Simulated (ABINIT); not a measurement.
# Beyond one shot: HgS (P3_221), part 3 of 3

Wanted: G0W0 and self-consistent gaps of HgS (P3_221), with the cost of the cycles.

ABINIT 10.8.3; PBE and many-body steps on it, plane waves. Known limits of the many-body steps: not at the basis limit; no spin-orbit coupling; coarse k mesh.

So far. Step 11 (evGW, cycle 1): Against G0W0 in ABINIT (3×3×2 mesh, 157 bands, screening to 103.4 eV, Godby-Needs plasmon pole), the gap moves by +0.333 eV. Step 14 (evGW, cycle 2): Against the cycle before, the gap moves by +0.016 eV.

**15. Screening, 3×3×2 mesh, 157 bands, screening to 103.4 eV**

This step: RPA screening on PBE, plane waves, norm-conserving pseudopotentials.

Contents of run.abi:

```
acell 3*1.0 Angstrom
rprim 
  4.430708136521 0.000000000020 0.000000000000
  -2.215354068278 3.837105802972 0.000000000000
  0.000000000000 0.000000000000 9.745591000000
ntypat 2
znucl 80 16
natom 6
typat 1 1 1 2 2 2
xred 
  0.241550000000 0.000000000000 0.666666666667
  0.758450000000 0.758450000000 -0.000000000000
  0.000000000000 0.241550000000 0.333333333333
  0.543488000000 0.000000000000 0.166666666667
  0.456512000000 0.456512000000 0.500000000000
  0.000000000000 0.543488000000 0.833333333333
pp_dirpath "pseudos"
pseudos "Hg.upf, S.upf"
ecut 29
ngkpt 3 3 2
nshiftk 1
shiftk 0 0 0
kptopt 1
chksymbreak 0
istwfk *1
occopt 1
irdwfk 1
optdriver 3
nband 157
ecuteps 3.8
inclvkb 2
awtr 1
symchi 1
gwcalctyp 10
mbpt_sciss 1.497 eV
nqptdm 1
qptdm 
  0 0 0
indata_prefix "in"
outdata_prefix "out"
tmpdata_prefix "tmp"
```

The run is started by

```console
$ OMP_NUM_THREADS=1 mpirun -n 4 abinit run.abi > log
```

Numbers of over 12 decimals in the logs are rounded to 6 here.

The log of the run:

```text
.Version 10.8.3 of ABINIT. v10.8.2 released Aug 2026.

 Symmetries : space group P3_2 2 1 (#154); Bravais hP (primitive hexag.)
[... echo of the input left out ...]
== DATASET  1 ==================================================================
-   mpi_nproc: 4, omp_nthreads: 1 (-1 if OMP is not activated)

--- !DatasetInfo
iteration_state: {dtset: 1, }
dimensions: {natom: 6, nkpt: 6, mband: 157, nsppol: 1, nspinor: 1, nspden: 1, mpw: 8400, }
cutoff_energies: {ecut:  29.0, pawecutdg:  -1.0, }
[...]
[... chi0 elements left out ...]
 For q-point:  0.000010 0.000020 0.000030
  dielectric constant =   5.1250
  dielectric constant without local fields =   6.1509

  Average fulfillment of the sum rule on Im[epsilon] for q-point    1 :     61.60  [%]
[... wings left out ...]
== END DATASET(S) ==============================================================
================================================================================

 -outvars: echo values of variables after computation  --------
           etotal      0.0000000000E+00
            nband         157
             nkpt           6
          spgroup         154
 [... the other variables as echoed above ...]

 Calculation completed.
```

Wall time 72 s (4 MPI ranks of Arm Neoverse V1, shared host); peak memory 2.2 GiB.

This step gave:

```yaml
eps_infinity_with_local_fields_on_this_mesh_along_the_program_s_q_direction: 5.125
the_same_without_local_fields: 6.151
plasma_frequency: 25.48 eV
plane_waves_in_the_screening_matrix: 401
```

This screening uses the functional's bands under a rigid shift, the mean opening of the cycle before.

**16. Screening, 3×3×2 mesh, 157 bands, screening to 103.4 eV**

This step: RPA screening on PBE from quasiparticle energies, plane waves, norm-conserving pseudopotentials.

run.abi, as its differences from that of step 15:

```diff
@@ -33,7 +33,11 @@
 symchi 1
+irdqps 1
 gwcalctyp 10
-mbpt_sciss 1.497 eV
-nqptdm 1
+nqptdm 5
 qptdm 
-  0 0 0
+  0.3333333333 0.0000000000 0.0000000000
+  0.3333333333 0.3333333333 0.0000000000
+  0.0000000000 0.0000000000 0.5000000000
+  0.3333333333 0.0000000000 0.5000000000
+  0.3333333333 0.3333333333 0.5000000000
 indata_prefix "in"
```

Contents of mrgscr.stdin:

```
2
merged
q0_SCR
out_SCR
1
```

The run is started by

```console
$ OMP_NUM_THREADS=1 mpirun -n 4 abinit run.abi > log; mrgscr < mrgscr.stdin
```

The log of the run:

```text
.Version 10.8.3 of ABINIT. v10.8.2 released Aug 2026.

 Symmetries : space group P3_2 2 1 (#154); Bravais hP (primitive hexag.)
[... echo of the input left out ...]
== DATASET  1 ==================================================================
-   mpi_nproc: 4, omp_nthreads: 1 (-1 if OMP is not activated)

--- !DatasetInfo
iteration_state: {dtset: 1, }
dimensions: {natom: 6, nkpt: 6, mband: 157, nsppol: 1, nspinor: 1, nspden: 1, mpw: 8400, }
cutoff_energies: {ecut:  29.0, pawecutdg:  -1.0, }
[...]
q-point number  1        q = ( 0.333333, 0.000000, 0.000000) [r.l.u.]
--------------------------------------------------------------------------------
[... chi0 elements left out ...]
  Average fulfillment of the sum rule on Im[epsilon] for q-point    2 :     62.19  [%]

--------------------------------------------------------------------------------
  q-point number  2        q = ( 0.333333, 0.333333, 0.000000) [r.l.u.]
--------------------------------------------------------------------------------
[... chi0 elements left out ...]
  Average fulfillment of the sum rule on Im[epsilon] for q-point    3 :     58.59  [%]

 [... 3 further q-points ...]
```

Run time: 77 s. Hardware: 4 MPI ranks; peak memory 1.8 GiB; 5.1 min of CPU time.

Numbers from this step:

```
plasma frequency                    : 25.48 eV
plane waves in the screening matrix : 401
```

This screening reads the quasiparticle levels of the cycle before.

**17. evGW, cycle 3**

This step: evGW on PBE, plane waves, norm-conserving pseudopotentials.

run.abi, as its differences from that of step 16:

```diff
@@ -27,12 +27,10 @@
 irdwfk 1
-optdriver 3
+optdriver 4
 nband 157
-ecuteps 3.8
-inclvkb 2
-awtr 1
-symchi 1
-irdqps 1
 gwcalctyp 10
-nqptdm 5
-qptdm 
+ecutsigx 29
+symsigma 1
+nkptgw 6
+kptgw 
+  0.0000000000 0.0000000000 0.0000000000
   0.3333333333 0.0000000000 0.0000000000
@@ -42,2 +40,13 @@
   0.3333333333 0.3333333333 0.5000000000
+bdgw 
+  16 51
+  16 51
+  16 51
+  16 51
+  16 51
+  16 51
+ecuteps 3.8
+irdscr 1
+ppmodel 1
+irdqps 1
 indata_prefix "in"
```

The run is started by

```console
$ OMP_NUM_THREADS=1 mpirun -n 4 abinit run.abi > log
```

The log of the run:

```text
.Version 10.8.3 of ABINIT. v10.8.2 released Aug 2026.

 Symmetries : space group P3_2 2 1 (#154); Bravais hP (primitive hexag.)
[... echo of the input left out ...]
== DATASET  1 ==================================================================
-   mpi_nproc: 4, omp_nthreads: 1 (-1 if OMP is not activated)

--- !DatasetInfo
iteration_state: {dtset: 1, }
dimensions: {natom: 6, nkpt: 6, mband: 157, nsppol: 1, nspinor: 1, nspden: 1, mpw: 8400, }
cutoff_energies: {ecut:  29.0, pawecutdg:  -1.0, }
[...]
.  kptgw no:  4; Maximum DeltaE = (   0.000   0.000) for band index:  4
.  kptgw no:  5; Maximum DeltaE = (   0.002   0.000) for band index: 12
.  kptgw no:  6; Maximum DeltaE = (   0.001   0.000) for band index:  6

== END DATASET(S) ==============================================================
================================================================================

 -outvars: echo values of variables after computation  --------
           etotal      0.0000000000E+00
            nband         157
             nkpt           6
          spgroup         154
 [... the other variables as echoed above ...]

 Calculation completed.
```

Run time: 10 min. Hardware: 4 MPI ranks; peak memory 3.4 GiB; 41 min of CPU time.

Numbers from this step:

| Quantity | Value |
| --- | --- |
| quasiparticle gap on the mesh | 3.085 eV |
| gap of the density functional on the mesh | 1.682 eV |
| k of the valence top | 0, 0, 0.5 |
| k of the conduction bottom | 0, 0, 0 |
| least direct quasiparticle gap on the computed points | 3.093 eV |

Against the cycle before, the gap moves by +0.002 eV.

**18. The runs together**

Times are wall times on 4 MPI ranks of Arm Neoverse V1, shared host, good to a factor of about two. A run's time includes the screening step that it read.

```
           run   mesh  bands  screening cutoff (eV)  DFT gap (eV)  gap on the mesh (eV)  direct (eV)  ε∞ used     time
          G0W0  3×3×2    157                  103.4         1.682                 2.734        2.742     6.33  2.9 min
evGW0, cycle 1  3×3×2    157                  103.4         1.682                 2.999        3.006     6.33   13 min
evGW0, cycle 2  3×3×2    157                  103.4         1.682                 2.839        2.847     6.33   13 min
evGW0, cycle 3  3×3×2    157                  103.4         1.682                 2.858        2.866     6.33   13 min
evGW0, cycle 4  3×3×2    157                  103.4         1.682                 2.855        2.863     6.33   13 min
 evGW, cycle 1  3×3×2    157                  103.4         1.682                 3.067        3.075     5.28   13 min
 evGW, cycle 2  3×3×2    157                  103.4         1.682                 3.083        3.091     5.14   13 min
 evGW, cycle 3  3×3×2    157                  103.4         1.682                 3.085        3.093     5.12   13 min
```

**19. What came out**

| Property | Result |
| --- | --- |
| G0W0 | 2.734 eV |
| evGW0, cycle 1 | 2.999 eV |
| evGW0, cycle 2 | 2.839 eV |
| evGW0, cycle 3 | 2.858 eV |
| evGW0, cycle 4 | 2.855 eV |
| evGW, cycle 1 | 3.067 eV |
| evGW, cycle 2 | 3.083 eV |
| evGW, cycle 3 | 3.085 eV |
| known limits | not at the basis limit; no spin-orbit coupling; coarse k mesh |

What this shows: Only the bands that the input lists are updated; the others, empty or deep, keep the functional's energies or take a rigid shift. The evGW loop starts from the last levels of evGW0, so its cycles and time come on top of those. evGW0 ends at 2.85 eV, +0.12 eV from G0W0, after 4 cycles that took 41 min beside the first screening; the last moved the gap by 0.003 eV. evGW ends at 3.08 eV, +0.35 eV from G0W0, after 3 cycles that took 39 min beside the first screening; the last moved the gap by 0.002 eV. The first cycle of evGW0 takes the full correction, without the factor Z, so it overshoots the one-shot value. Bands and cutoff are finite, so the gap is not at the basis limit. The miss can reach some tenths of an eV and take either sign; the mesh is an error of its own. The 3×3×2 mesh is coarse for this cell, which bears on the long-range parts of exchange and screening. In the updated screening the q = 0 part is built from Kohn-Sham bands under a rigid shift, the other q from the quasiparticle levels. The many-body steps are scalar-relativistic: spin-orbit coupling is not in them.

[Paths, hosts, dates, memory and timing lines, banners, echoed tables and standing remarks are left out of the program output.]

[Logs are printed without paths, hosts, clocks, repeated set-up lines and the standing remarks that a program may print on its own settings, such as how far it seeks lower states.]

[Runs of the session that timed out or met a known fault of the program may be left out.]

[Hosts, paths, dates, database ids (printed as entryN), source tags and the programs' standing remarks are cut or masked in the printed files.]

[G0W0 gaps are taken among the corrected bands and points alone; a level outside them can change the order at an edge.]

[Where the unnamed code stands beside ABINIT at settings called matched, ABINIT's density can come from a denser mesh and the files from another edition; pairs whose starting gaps differed by over 0.03 eV were left out, so agreement reads better than it is.]
